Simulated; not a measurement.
# One crystal, many levels of theory: CBrF3 (P2_1/c), part 2 of 2

What gap does each level of theory give for CBrF3 (P2_1/c), and in what time?

Density functionals, hybrids and G0W0, plane waves, PAW. Known limits of the many-body steps: finite bands, screening cutoff and k mesh; no spin-orbit coupling in G0W0; screening cutoff under 40 eV in some runs.

So far. Step 11 (G0W0@HSE06, 2×2×2 mesh, 1052 empty bands, screening to …): Over all 8 irreducible mesh points the G0W0 gap is 9.650 eV, from k = (-0.500, -0.500, 0.000) to k = Γ. The HSE06 gap of this run on the mesh is 6.463 eV. The two states that bound the G0W0 gap lie that far apart at the start, so the correction of the gap is 9.650 − 6.463 = +3.187 eV. G0W0@HSE06 against G0W0@PBE with 1116 bands: 9.650 − 9.031 = +0.619 eV, with the same mesh, files and cutoffs, and both edges at the same k points.

In doubt: masses and optical values from hybrid runs of this build are listed as unsure (step 11), which bears on the screening that GW takes from such a start.

## (13) Gap and time by level

Each gap is the least one over the points named; times are wall times on shared hosts, not benchmarks. A G0W0 time includes the run's own self-consistent start. Runs with listed points see these and the mesh alone, so an edge that moves elsewhere is missed. Rows marked * are further runs, not shown as steps, whose inputs differ from the G0W0 step on the same start in the columns given; solver thresholds can differ too.

```csv
level,mesh,"files, cutoff","bands summed, screening",points,gap (eV),valence top,conduction bottom,least direct gap (eV),time
LDA,4×4×4,"soft_1 PAW, 420 eV",-,mesh and listed points,4.765,"(-0.500, 0.350, 0.000)",Γ,4.825,17 s
PBEsol,4×4×4,"soft_1 PAW, 420 eV",-,mesh and listed points,4.877,"(-0.500, 0.350, 0.000)",Γ,4.935,8.1 s
PBE,4×4×4,"soft_1 PAW, 420 eV",-,mesh and path,4.897,"(-0.500, 0.350, 0.000)",Γ,4.954,18 s
PBE+SOC,4×4×4,"soft_1 PAW, 420 eV",-,mesh and listed points,4.849,"(-0.500, 0.350, 0.000)",Γ,4.875,20 s
r2SCAN,4×4×4,"soft_1 PAW, 500 eV",-,mesh and listed points,5.369,"(-0.500, 0.350, 0.000)",Γ,5.425,16 s
HSE06,2×4×2,"soft_1 PAW, 420 eV",-,mesh and listed points,6.446,"(-0.500, 0.350, 0.000)",Γ,6.501,84 s
PBE0,2×4×2,"soft_1 PAW, 420 eV",-,mesh and listed points,7.223,"(-0.500, 0.350, 0.000)",Γ,7.279,79 s
DDH-PBE0,2×4×2,"soft_1 PAW, 420 eV",-,mesh and listed points,9.189,"(-0.500, 0.350, 0.000)",Γ,9.246,1.7 min
G0W0@PBE*,2×2×2,"soft_1 PAW, 420 eV","236, 36 eV",all 8 irreducible mesh points,9.127,"(-0.500, -0.500, 0.000)",Γ,9.197,14 s
G0W0@PBE*,2×2×2,"soft_1 PAW, 420 eV","553, 72 eV",all 8 irreducible mesh points,9.050,"(-0.500, -0.500, 0.000)",Γ,9.109,23 s
G0W0@PBE,2×2×2,"soft_1 PAW, 420 eV","1116, 120 eV",all 8 irreducible mesh points,9.031,"(-0.500, -0.500, 0.000)",Γ,9.084,82 s
G0W0@HSE06,2×2×2,"soft_1 PAW, 420 eV","1116, 120 eV",all 8 irreducible mesh points,9.650,"(-0.500, -0.500, 0.000)",Γ,9.707,3.5 min
G0W0@LDA,2×2×2,"soft_1 PAW, 420 eV","1116, 120 eV",all 8 irreducible mesh points,8.831,"(-0.500, -0.500, 0.000)",Γ,8.888,48 s
```

## (14) What came out

- LDA, over mesh and listed points: 4.765 eV
- PBEsol, over mesh and listed points: 4.877 eV
- PBE, over mesh and path: 4.897 eV
- PBE+SOC, over mesh and listed points: 4.849 eV
- r2SCAN, over mesh and listed points: 5.369 eV
- HSE06, over mesh and listed points: 6.446 eV
- PBE0, over mesh and listed points: 7.223 eV
- DDH-PBE0, over mesh and listed points: 9.189 eV
- G0W0@PBE (1116 bands, 2×2×2), over all 8 irreducible mesh points: 9.031 eV
- G0W0@HSE06, over all 8 irreducible mesh points: 9.650 eV
- G0W0@LDA, over all 8 irreducible mesh points: 8.831 eV
- known limits: finite bands, screening cutoff and k mesh; no spin-orbit coupling in G0W0; screening cutoff under 40 eV in some runs

**Reading.** The rows run from 4.765 eV (LDA) to 9.650 eV (G0W0@HSE06). They differ in mesh, plane-wave cutoff, bands and screening cutoff of G0W0 and the points over which the gap was sought as well as in level, so only pairs that share these are like for like. PBEsol against LDA: 4.877 − 4.765 = +0.112 eV, with the same mesh, files and cutoff, and both edges at the same k points. PBE against PBEsol: 4.897 − 4.877 = +0.020 eV, with the same mesh, files and cutoff, and both edges at the same k points. PBE+SOC against PBE: 4.849 − 4.897 = −0.048 eV, with the same mesh, set of files (read in its fully relativistic form for the spin-orbit run) and cutoff, and both edges at the same k points. The spin-orbit run sees mesh and listed points alone, so its gap is an upper bound: the coupling can move an edge off these points, and the change over the zone, its sign included where it is small, is not known. PBE0 against HSE06: 7.223 − 6.446 = +0.777 eV, with the same mesh, files and cutoff, and both edges at the same k points. DDH-PBE0 against PBE0: 9.189 − 7.223 = +1.966 eV, with the same mesh, files and cutoff, and both edges at the same k points. G0W0@HSE06 against G0W0@PBE with 1116 bands: 9.650 − 9.031 = +0.619 eV, with the same mesh, files and cutoffs, and both edges at the same k points. G0W0@LDA against G0W0@HSE06 with 1116 bands: 8.831 − 9.650 = −0.819 eV, with the same mesh, files and cutoffs, and both edges at the same k points. The dielectric-dependent hybrid took 0.459 of exact exchange, against 0.25 in PBE0. G0W0@PBE (1116 bands, 2×2×2) moves the gap of its own start on the mesh by 9.031 − 4.916 = +4.115 eV, between the same two levels. Over mesh and path, PBE puts the valence top at k = (-0.500, 0.350, 0.000), where no G0W0 correction was computed. The G0W0 gap over the whole zone is therefore not known from this run; at its settings it can only be equal to or under the 9.031 eV found, and no correction is carried over from another point. For the start itself the gap is 4.897 eV over mesh and path and 4.916 eV on the mesh of the G0W0 run, in runs that differ in mesh (4×4×4 and 2×2×2). G0W0@HSE06 moves the gap of its own start on the mesh by 9.650 − 6.463 = +3.187 eV, between the same two levels. Over mesh and listed points, HSE06 puts the valence top at k = (-0.500, 0.350, 0.000), where no G0W0 correction was computed. The G0W0 gap over the whole zone is therefore not known from this run; at its settings it can only be equal to or under the 9.650 eV found, and no correction is carried over from another point. For the start itself the gap is 6.446 eV over mesh and listed points and 6.463 eV on the mesh of the G0W0 run, in runs that differ in mesh (2×4×2 and 2×2×2). G0W0@LDA moves the gap of its own start on the mesh by 8.831 − 4.785 = +4.046 eV, between the same two levels. Over mesh and listed points, LDA puts the valence top at k = (-0.500, 0.350, 0.000), where no G0W0 correction was computed. The G0W0 gap over the whole zone is therefore not known from this run; at its settings it can only be equal to or under the 8.831 eV found, and no correction is carried over from another point. For the start itself the gap is 4.765 eV over mesh and listed points and 4.785 eV on the mesh of the G0W0 run, in runs that differ in mesh (4×4×4 and 2×2×2). What spin-orbit coupling does to the G0W0 levels was not computed, so no sum with the G0W0 gap is formed. For G0W0@PBE: from 236 bands and 36 eV to 1116 bands and 120 eV the gap moves by 9.031 − 9.127 = −0.096 eV (rung by rung 9.127, 9.050, 9.031 eV); bands and screening cutoff rise together, so their parts are not told apart. A line in one over the bands through the two highest rungs gives 9.031 + (9.031 − 9.050) × 553 / (1116 − 553) = 9.012 eV, and through the pair below 9.050 + (9.050 − 9.127) × 236 / (553 − 236) = 8.993 eV. The two agree within 0.03 eV and the same two states bound the gap in each rung, so 9.012 eV is taken as an estimate of the limit on this mesh. The other G0W0 rows are shown at one basis each (1116 bands), so their distance from the limit is not known here. The G0W0 runs are scalar-relativistic. No pair of G0W0 runs that differ in the mesh alone is shown (2×2×2 is a supercell whose nearest images lie 12 Å apart), so the error from the mesh is not known here. G0W0@PBE runs of this series with other atomic data on the same mesh, not shown as steps, give 9.042 eV (hard PAW, 1050 eV, 1644 bands, screening to 156 eV); where bands and cutoffs differ too, the part of the files is not isolated. A screening cutoff under 40 eV is crude: G0W0@PBE with 236 bands at 36 eV.

Wall times in the study that this comes from, which may hold more runs than are used here (CBrF3, 20 atoms), all on 1 × NVIDIA H100 80GB HBM3 (shared by up to 6 runs) with 2 threads of AMD EPYC 7R13 (Zen 3), shared host:

| run | level | k-mesh | cutoff | empty bands | screening cutoff | frequencies | wall time |
| --- | --- | --- | --- | --- | --- | --- | --- |
| SCF and bands | PBE | 4×4×4 | 420 eV | – | – | – | 18 s |
| G0W0 | PBE | 2×2×2 | 420 eV | 1052 | 120 eV | contour deformation | 82 s |
| SCF and bands | HSE06 | 2×4×2 | 420 eV | – | – | – | 84 s |
| SCF and bands | r2SCAN | 4×4×4 | 500 eV | – | – | – | 16 s |
| SCF and bands | PBE, spin-orbit | 4×4×4 | 420 eV | – | – | – | 20 s |
| G0W0 | PBE | 2×2×2 | 420 eV | 172 | 36 eV | contour deformation | 14 s |
| G0W0 | PBE | 2×2×2 | 420 eV | 489 | 72 eV | contour deformation | 23 s |
| G0W0 | HSE06 | 2×2×2 | 420 eV | 1052 | 120 eV | contour deformation | 3.5 min |
| G0W0 | PBE | 2×2×2 | 1050 eV | 1560 | 156 eV | contour deformation | 3.2 min |
| SCF and bands | PBE0 | 2×4×2 | 420 eV | – | – | – | 79 s |
| SCF and bands | LDA | 4×4×4 | 420 eV | – | – | – | 17 s |
| SCF and bands | PBEsol | 4×4×4 | 420 eV | – | – | – | 8.1 s |
| G0W0 | LDA | 2×2×2 | 420 eV | 1052 | 120 eV | contour deformation | 48 s |
| SCF and bands | dielectric-dependent PBE0 | 2×4×2 | 420 eV | – | – | – | 1.7 min |

[Paths, hosts, dates, memory and timing lines, banners, echoed tables and standing remarks are left out of the program output.]

[Logs are printed without paths, hosts, clocks, repeated set-up lines and the standing remarks that a program may print on its own settings, such as how far it seeks lower states.]

[Runs of the session that timed out or met a known fault of the program may be left out.]

[Cells called generated may have been cut or substituted from an entry of the Crystallography Open Database or the Materials Project.]

[Hosts, paths, dates, database ids (printed as entryN), source tags and the programs' standing remarks are cut or masked in the printed files.]

[Where an RPA ε∞ is given, it is that of the G0W0 mesh and is not shown converged in it. Names of k-points follow the symmetry that the program found, which can be lower than the space group named. Band edges on a path are those of the sampled points; other points can move an edge, and change direct to indirect where valleys lie close.]

[Hybrid gaps are those of their k-mesh and are not shown converged in it.]
